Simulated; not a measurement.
# TeWSe (model structure) sheet: optical absorption, part 2 of 2

Aim: how much light one layer of TeWSe (model structure) absorbs, and at which energies. The structure is a model built here, which may or may not match a known phase.

DFT, PBE, plane-wave PAW, default files, scalar-relativistic, independent-particle optical response without local fields.

So far: The structure; Relaxation.

## (3) Ground state and bands

First the ground state: is it a metal or has it a gap?

This step: DFT, PBE, plane-wave PAW, default files, scalar-relativistic, ground state.

The input, input.yaml:

```yaml
crystal:
  lattice:
    - [3.4372130576, 2.9e-09, 0.0]
    - [-1.7186065313, 2.9767138246, 0.0]
    - [0.0, 0.0, 30.7078389945]
  atoms:
    - { symbol: W, position: [0.6666666667, 0.3333333333, 0.3216210067] }
    - { symbol: Te, position: [0.0, 0.0, 0.2606366887] }
    - { symbol: Se, position: [0.0, 0.0, 0.3744967142] }
  periodic: [true, true, false]
kpoints:
  mp_grid: { grid: [9, 9, 1] }
  band_path:
    path:
      - [0.0, 0.0, 0.0]
      - [0.5, 0.0, 0.0]
      - [0.33333333, 0.33333333, 0.0]
      - [0.0, 0.0, 0.0]
    npoints: 20
scf:
  occupations: { method: fermi_dirac, width: 0.05 }
  n_extra_bands: 7
hamiltonian:
  xc: pbe
  pseudopotentials: { kind: paw }
output:
  forces: true
  stress: true
  populations: true
  write_bands: true
```

Launch:

```console
$ dft run input.yaml --threads 4 --pin off --max-ram 8192MiB --backend cpu --events-out ev --progress --plain --runs-dir out
```

Numbers of over 12 decimals in the logs are rounded to 6 here.

Output:

```text
[...]
Crystal: 3 atoms, lattice volume = 314.190 Å³
Basis set: ecut = 420 eV, 6091 PW (Γ), exchange–correlation on 48×48×432 points (8 copies of the dense FFT grid, shifted against one another)
Bands: 30, of which v1, the nominal top of the filled ones, is band 23 counted from 1 (22 counted from 0)
Symmetry: 6 space group operations
[...]
k-points: 12 of 81 (time reversal used)
[...]
SCF iter   1: F=—  HF=-22834.700804 eV  |F-HF|=—  |Δ(HF+E_count)|=         —  Δρ=2.25e-3  dr2=5.06e-2  ethr=1.77e-3  ⟨swp⟩=15.8  Hψ=2716  notcnv=0  defer=1
[...]
SCF iter   8: F=-22834.706342 eV  HF=-22834.706342 eV  |F-HF|=1.76e-7  |Δ(HF+E_count)|=   7.80e-7  Δρ=3.66e-6  dr2=5.76e-8  ethr=2.17e-10  ⟨swp⟩=18.5  Hψ=2489  notcnv=0
SCF 1 converged in 8 iterations: F = -22834.706342 eV  dr2 = 5.76e-8
[...]
NSCF: frozen V_eff on 61 k-points
SCF converged after 8 iterations
Free energy (F): -22834.706342 eV
[...]
Internal energy: -22834.706342 eV  (E = F + TS)
E sigma→0 (E₀):  -22834.706342 eV
Entropy (-TS):   -0.000000 eV (-0.000 meV/atom)
Fermi energy:    -4.254582 eV
[...]
--- Forces (eV/Å), atoms counted from 1 ---
  atom   1  W      0.00000000     0.00000000     0.00003448
  atom   2  Te     0.00000000    -0.00000000     0.00031290
  atom   3  Se     0.00000000    -0.00000000    -0.00033453
  max |Σ_I F_I| component: 1.28e-5 eV/Å
--- 2D stress c σ (N/m, compression-positive) ---
       -0.002491       0.000000       0.000000
        0.000000      -0.002491       0.000000
        0.000000       0.000000       0.000000
  P = ½ c Tr σ = -0.0025 N/m
--- Band table (eV; the first three rows and the last of 12) ---
  k-point 0: bands = [... 19 lower, -7.1228, -5.7829, -5.7829, -5.1174, -2.1058, -2.1058, -1.3541, -1.3541, ... 3 higher]
  k-point 1: bands = [... 19 lower, -7.0321, -5.9859, -5.9792, -5.1585, -2.4965, -2.1817, -2.0744, -1.4451, ... 3 higher]
  k-point 2: bands = [... 19 lower, -7.0378, -6.4181, -6.1063, -5.5400, -3.1303, -2.4647, -2.3582, -1.1757, ... 3 higher]
  k-point 11: bands = [... 19 lower, -8.3326, -8.1274, -6.9529, -4.9290, -3.5783, -2.5063, -1.7446, -0.2876, ... 3 higher]
  the weakly bound empty levels are not read free of the cell's end (no_gap_told)
--- Löwdin populations: 3 sites ---
  site symbol       q [e]
     0      W     13.7287
     1     Te     15.9354
     2     Se     16.1074
  spilling = 0.004968 (of n_electrons = 46.000000)
```

Elapsed: 5.7 s, on 4 threads of AMD EPYC 9R14 (Zen 4), shared host; peak memory 0.82 GiB.

Read-outs, printed or worked out from the files:

```
free energy                  : -22834.7063 eV
Fermi energy                 : -4.255 eV
gap by band count            : 1.351 eV
electrons                    : 46
symmetry operations          : 6
gap on the path              : 1.351 eV
least direct gap on the path : 1.351 eV
```

There is a gap, 1.35 eV on the path, so no carriers' term is needed.

Electronic bands along the path, in eV, zero at the Fermi level; v1 is the highest filled band, c1 the lowest empty one:

| point | v4 | v3 | v2 | v1 | c1 | c2 | c3 | c4 |
| --- | --- | --- | --- | --- | --- | --- | --- | --- |
| Γ | -2.87 | -1.53 | -1.53 | -0.86 | 2.15 | 2.15 | 2.90 | 2.90 |
| halfway | -2.85 | -2.27 | -1.80 | -1.42 | 1.06 | 1.68 | 2.00 | 3.16 |
| M | -3.39 | -2.61 | -1.55 | -1.29 | 1.40 | 1.61 | 2.49 | 3.39 |
| halfway | -3.72 | -3.18 | -2.59 | -0.93 | 1.17 | 1.89 | 2.35 | 3.07 |
| K | -4.08 | -3.87 | -2.70 | -0.67 | 0.68 | 1.75 | 2.51 | 3.97 |
| halfway | -3.55 | -2.44 | -1.97 | -1.18 | 0.82 | 1.53 | 1.80 | 3.24 |
| Γ | -2.87 | -1.53 | -1.53 | -0.86 | 2.15 | 2.15 | 2.90 | 2.90 |

## (4) Spectrum

With the density converged, the vertical transitions are summed over the zone.

This step: DFT, PBE, plane-wave PAW, default files, scalar-relativistic, independent-particle optical response without local fields.

input.yaml, the sections that differ from step 3:

```yaml
kpoints:
  mp_grid: { grid: [9, 9, 1] }
scf:
  occupations: { method: fixed }
output:
  optics:
    e_range: [0, 20]
    de: 0.05
    sigma: 0.15
    nscf_kmesh: { grid: [18, 18, 1] }
    bands: { spectra_wanted_up_to: 20 }
# crystal, hamiltonian: as in step 3
```

Output:

```text
[...]
Crystal: 3 atoms, lattice volume = 314.190 Å³
Basis set: ecut = 420 eV, 6091 PW (Γ)
Bands: 28, of which v1, the nominal top of the filled ones, is band 23 counted from 1 (22 counted from 0)
Symmetry: 6 space group operations
[...]
k-points: 12 of 81 (time reversal used)
[...]
SCF iter   1: F=—  HF=-22834.701092 eV  |F-HF|=—  |Δ(HF+E_count)|=         —  Δρ=2.26e-3  dr2=5.03e-2  ethr=1.77e-3  ⟨swp⟩=7.4  Hψ=1585  notcnv=0  defer=33
[...]
SCF iter  14: F=-22834.706342 eV  HF=-22834.706342 eV  |F-HF|=1.75e-10  |Δ(HF+E_count)|=  3.64e-12  Δρ=8.21e-9  dr2=1.76e-12  ethr=1.00e-12  ⟨swp⟩=2.2  Hψ=804  notcnv=0
SCF 1 converged in 14 iterations: F = -22834.706342 eV  dr2 = 1.76e-12
[...]
output.optics: what the bands over the 119 summed would add to eps1, eps2 and the energy-loss function is held between a lower and an upper bound (5 Lanczos steps). eps1, eps2 and their loss function (loss_summed_bands) are given on every row as the summed bands alone make them. Along an axis, on a row where the two bounds hold the loss function to about 1 % of the greater of itself and 0.5 % of |1/eps|, its cell (loss_completed) is given, with the completed eps1 and eps2 that it is formed of (a cell that is left empty reads nan in the table and null in the record). The two bounds hold it so along every axis on all 401 rows up to 20.000 eV. [rest of the remark cut]
SCF converged after 14 iterations
Free energy (F): -22834.706342 eV
[...]
Internal energy: -22834.706342 eV  (E = F + TS)
E sigma→0 (E₀):  -22834.706342 eV
Fermi energy:    -4.928706 eV
[...]
--- Band table (eV; the first three rows and the last of 12) ---
  k-point 0: bands = [... 19 lower, -7.1225, -5.7825, -5.7825, -5.1171, -2.1055 (-2.1055°), -2.1055 (-2.1055°), -1.3537, -1.3537, ... 1 higher]
  k-point 1: bands = [... 19 lower, -7.0318, -5.9855, -5.9788, -5.1581, -2.4961, -2.1813, -2.0741 (-2.0741°), -1.4448, ... 1 higher]
  k-point 2: bands = [... 19 lower, -7.0374, -6.4177, -6.1059, -5.5397, -3.1299, -2.4644, -2.3578, -1.1754, ... 1 higher]
  k-point 11: bands = [... 19 lower, -8.3322, -8.1271, -6.9525, -4.9287, -3.5780, -2.5060, -1.7442, -0.2872, ... 1 higher]
  ° read free of the cell's end (the report's vacuum.weakly_bound_levels)
```

Elapsed: 76 s, on 4 threads; peak memory 1.8 GiB; 4.8 min of CPU time.

Numbers from this step:

```
static polarisability along x                         : 9.006 Å
onset (0.5 % absorbance, or the direct gap if higher) : 1.351 eV
strongest absorbance peak                             : 3.755 eV
peak absorbance                                       : 21.42 %
least direct gap on the mesh                          : 1.351 eV
bands summed                                          : 119
spectra valid up to                                   : 27.38 eV
program's estimate of the k-sum error in Im epsilon   : 0.06 %
electrons in the f-sum                                : 30.14
```

The absorbance of the free sheet, E ∥ x or y has structure finer than the step of the table below, so its rows give means over 1 eV, whole bins alone (the curve runs from 0 to 20 eV). Peaks (eV: height): 2.1: 13.9, 3.0: 20.6, 3.8: 21.4, 4.5: 19.5, 5.7: 18.7, 9.2: 14.5.

Table of absorbance of the free sheet, E ∥ x or y by photon energy; means over each step:

photon energy (eV), absorbance of the free sheet, E ∥ x or y (%) and a bar:
```
        1        0.7 
        2        9.1 ##############
        3       16.8 ############################
        4       18.3 ##############################
        5       16.4 ###########################
        6       14.8 ########################
        7        9.9 ################
        8       10.6 #################
        9       13.0 #####################
       10       12.3 ####################
       11        9.7 ###############
       12        8.0 #############
       13        7.1 ###########
       14        5.8 #########
       15        5.3 ########
       16        4.2 ######
       17        3.0 ####
       18        2.5 ###
       19        2.0 ##
```

The Im polarisability per area, E ∥ x or y has structure finer than the step of the table below, so its rows give means over 1 eV, whole bins alone (the curve runs from 0 to 20 eV). Peaks (eV: height): 2.1: 11.9, 3.0: 13.6, 3.6: 11.9, 4.5: 8.58, 5.7: 6.49.

Im polarisability per area, E ∥ x or y against photon energy; means over each step:

| photon energy (eV) | Im polarisability per area, E ∥ x or y (Å) |
| --- | --- |
| 1 | 0.765 |
| 2 | 7.80 |
| 3 | 10.8 |
| 4 | 9.09 |
| 5 | 6.31 |
| 6 | 4.75 |
| 7 | 2.49 |
| 8 | 2.34 |
| 9 | 2.63 |
| 10 | 2.22 |
| 11 | 1.55 |
| 12 | 1.15 |
| 13 | 0.933 |
| 14 | 0.693 |
| 15 | 0.593 |
| 16 | 0.438 |
| 17 | 0.287 |
| 18 | 0.228 |
| 19 | 0.173 |

Re polarisability per area, E ∥ x or y against photon energy:

| photon energy (eV) | Re polarisability per area, E ∥ x or y (Å) |
| --- | --- |
| 0.0 | 9.01 |
| 0.5 | 9.33 |
| 1.0 | 10.7 |
| 1.5 | 12.7 |
| 2.0 | 14.3 |
| 2.5 | 7.20 |
| 3.0 | 6.15 |
| 3.5 | 3.23 |
| 4.0 | -2.26 |
| 4.5 | -0.215 |
| 5.0 | -2.39 |
| 5.5 | -0.468 |
| 6.0 | -3.18 |
| 6.5 | -2.08 |
| 7.0 | -1.42 |
| 7.5 | -1.31 |
| 8.0 | -0.702 |
| 8.5 | -0.934 |
| 9.0 | -0.707 |
| 9.5 | -1.46 |
| 10.0 | -1.51 |
| 10.5 | -1.70 |
| 11.0 | -1.52 |
| 11.5 | -1.48 |
| 12.0 | -1.50 |
| 12.5 | -1.29 |
| 13.0 | -1.27 |
| 13.5 | -1.25 |
| 14.0 | -1.10 |
| 14.5 | -1.07 |
| 15.0 | -1.07 |
| 15.5 | -0.995 |
| 16.0 | -0.997 |
| 16.5 | -0.914 |
| 17.0 | -0.841 |
| 17.5 | -0.769 |
| 18.0 | -0.724 |
| 18.5 | -0.667 |
| 19.0 | -0.625 |
| 19.5 | -0.573 |
| 20.0 | -0.536 |

## (5) Static response with local fields

Perturbation theory gives the static response with local fields and the functional's kernel, and it needs no empty bands.

This step: DFT, PBE, plane-wave PAW, default files, scalar-relativistic, static field response by perturbation theory with local fields.

input.yaml: that of step 4 with these lines changed.

```diff
@@ -17,8 +17,2 @@
   pseudopotentials: { kind: paw }
-output:
-  optics:
-    e_range: [0, 20]
-    de: 0.05
-    sigma: 0.15
-    nscf_kmesh: { grid: [18, 18, 1] }
-    bands: { spectra_wanted_up_to: 20 }
+dielectric: {}
```

Output:

```text
[...]
Crystal: 3 atoms, lattice volume = 314.190 Å³
Basis set: ecut = 420 eV, 6091 PW (Γ), exchange–correlation on 48×48×432 points (8 copies of the dense FFT grid, shifted against one another)
Bands: 28, of which v1, the nominal top of the filled ones, is band 23 counted from 1 (22 counted from 0)
Symmetry: 6 space group operations
k-points: 25 of 81 (irreducible under 2 space group operations, time reversal used)
[...]
SCF iter   1: F=—  HF=-22834.701527 eV  |F-HF|=—  |Δ(HF+E_count)|=         —  Δρ=2.26e-3  dr2=5.02e-2  ethr=1.77e-3  ⟨swp⟩=7.2  Hψ=3318  notcnv=0  defer=70
[...]
SCF iter  11: F=-22834.706342 eV  HF=-22834.706342 eV  |F-HF|=6.15e-10  |Δ(HF+E_count)|=  2.33e-10  Δρ=8.05e-8  dr2=1.57e-11  ethr=1.00e-12  ⟨swp⟩=20.9  Hψ=4398  notcnv=0
SCF 1 converged in 11 iterations: F = -22834.706342 eV  dr2 = 1.57e-11
[...]
DFPT response loops at Γ: preconditioner auto → none (the input reference at scf.mixing.eps_inf says where Resta's filter doesn't serve); β = 0.50; Broyden in place of MSR1
── the response to a field inside a basis, on 12×12×1 k-points: an SCF that follows is theirs, and a resumed run solves both again ──
Bands: 24, of which v1, the nominal top of the filled ones, is band 23 counted from 1 (22 counted from 0)
k-points: 42
[...]
Eigensolver: Dense (42 Hₖ)
SCF iter   1: F=—  HF=-22834.693148 eV  |F-HF|=—  |Δ(HF+E_count)|=         —  Δρ=7.75e-5  dr2=4.45e-6  ethr=1.00e-1
[...]
SCF iter   5: F=-22834.693156 eV  HF=-22834.693156 eV  |F-HF|=1.68e-8  |Δ(HF+E_count)|=   1.40e-8  Δρ=1.61e-6  dr2=2.54e-8  ethr=2.61e-10
SCF 1 converged in 5 iterations: F = -22834.693156 eV  dr2 = 2.54e-8
[...]
SCF converged after 11 iterations
Free energy (F): -22834.706342 eV
[...]
Internal energy: -22834.706342 eV  (E = F + TS)
E sigma→0 (E₀):  -22834.706342 eV
Fermi energy:    -4.928820 eV
[...]
--- Band table (eV; the first three rows and the last of 25) ---
  k-point 0: bands = [... 19 lower, -7.1226, -5.7826, -5.7826, -5.1172, -2.1056 (-2.1056°), -2.1056 (-2.1056°), -1.3539, -1.3539, ... 1 higher]
  k-point 1: bands = [... 19 lower, -7.0319, -5.9856, -5.9790, -5.1583, -2.4963, -2.1814, -2.0742 (-2.0742°), -1.4449, ... 1 higher]
  k-point 2: bands = [... 19 lower, -7.0375, -6.4178, -6.1060, -5.5398, -3.1300, -2.4645, -2.3580, -1.1755, ... 1 higher]
  k-point 24: bands = [... 19 lower, -8.0765, -7.4808, -6.4654, -5.3922, -3.3286, -2.6639, -2.2366, -0.8872, ... 1 higher]
  ° read free of the cell's end (the report's vacuum.weakly_bound_levels)
--- Dielectric response (ions clamped): 3 representative field directions + reference, inside a basis on a mesh of 144 k-points (Σ response iterations 21) ---
  ε∞ (high-frequency dielectric tensor):
        4.529346     0.000000     0.000000
        0.000000     4.529346    -0.000000
        0.000000    -0.000000     1.193260
  α∞ (the layer's polarisability for a field applied outside it; Å, Gaussian; ε∞ is over the cell's 30.708 Å):
        8.624495     0.000000     0.000000
        0.000000     8.624495    -0.000000
        0.000000    -0.000000     0.472259
  Born effective charges Z* (e; rows j = field, columns β = displacement):
    site 0:
        -1.89743   -0.00000   -0.00000
        -0.00000   -1.89743   -0.00000
        -0.00000   -0.00000   -0.10383
    site 1:
         1.39152    0.00000   -0.00000
         0.00000    1.39152   -0.00000
         0.00000   -0.00000    0.06144
    site 2:
         0.50590    0.00000    0.00000
         0.00000    0.50590    0.00000
         0.00000    0.00000    0.04238
  Z* charge neutrality: 8.090e-4 e pre-enforcement
  solved inside a basis spanned on kpoints, on 12×12×1 k-points transformed towards the longest dipole: ε∞ is read to err by 1.3e-2, Z* by 1.7e-2 e (field_mesh: kpoints solves on kpoints); Z* is corrected for what the basis lacks
```

The job ended after 41 s (4 threads; peak memory 1.5 GiB).

Read-outs, printed or worked out from the files:

- static polarisability along x: 8.624 Å

Polarisability per area with local fields (Å):

```
8.62 0.00 0.00
0.00 8.62 0.00
0.00 0.00 0.47
```

Diagonal elements. Born, by row:

| atom | Z*xx (e) | Z*yy (e) | Z*zz (e) |
| --- | --- | --- | --- |
| W1 | -1.897 | -1.897 | -0.104 |
| Te2 | 1.392 | 1.392 | 0.061 |
| Se3 | 0.506 | 0.506 | 0.042 |

The principal values of the polarisability per area with local fields are 0.47, 8.62 and 8.62 Å.

## (6) Outcome

```json
{"gap on the path": "1.35 eV", "least direct gap on the path": "1.35 eV", "static polarisability along x": "9.01 Å", "onset (0.5 % absorbance, or the direct gap if higher)": "1.35 eV", "strongest absorbance peak": "3.76 eV", "peak absorbance": "21.4 %", "static polarisability along x (static response with local fields)": "8.62 Å"}
```

At this level (PBE, independent particles) the TeWSe sheet has a static in-plane polarisability of 9.01 Å (8.62 Å with local fields) and absorbs 13.4 % of green light at normal incidence. The gap on the path is direct, 1.35 eV. Lines 0.15 eV wide carry a tail of absorption under the direct gap, past the threshold already at 1.22 eV. In the base run the highest peak of the absorbance is 21.4 % of normally incident light, at 3.76 eV (E ∥ x, up to 20 eV). With local fields and the functional's kernel the static response is 8.62 against 9.01 for independent particles (-4 %). In the base spectrum excitons and phonon-assisted transitions are missing, and so are local fields; PBE gaps are as a rule too small, which pulls the onset down and the polarisability up. In the base run ε includes the program's bounded estimate of what the bands above those summed add. Spin-orbit coupling is left out although heavy atoms are present. In the base run the cell is 30.7 Å high, and the in-plane polarisability is (ε − 1) times that height over 4π; a run in another cell uses its own height.

[Logs are printed without paths, hosts, clocks, repeated set-up lines and the standing remarks that a program may print on its own settings, such as how far it seeks lower states.]

[Hosts, paths, dates, database ids (printed as entryN), source tags and the programs' standing remarks are cut or masked in the printed files.]
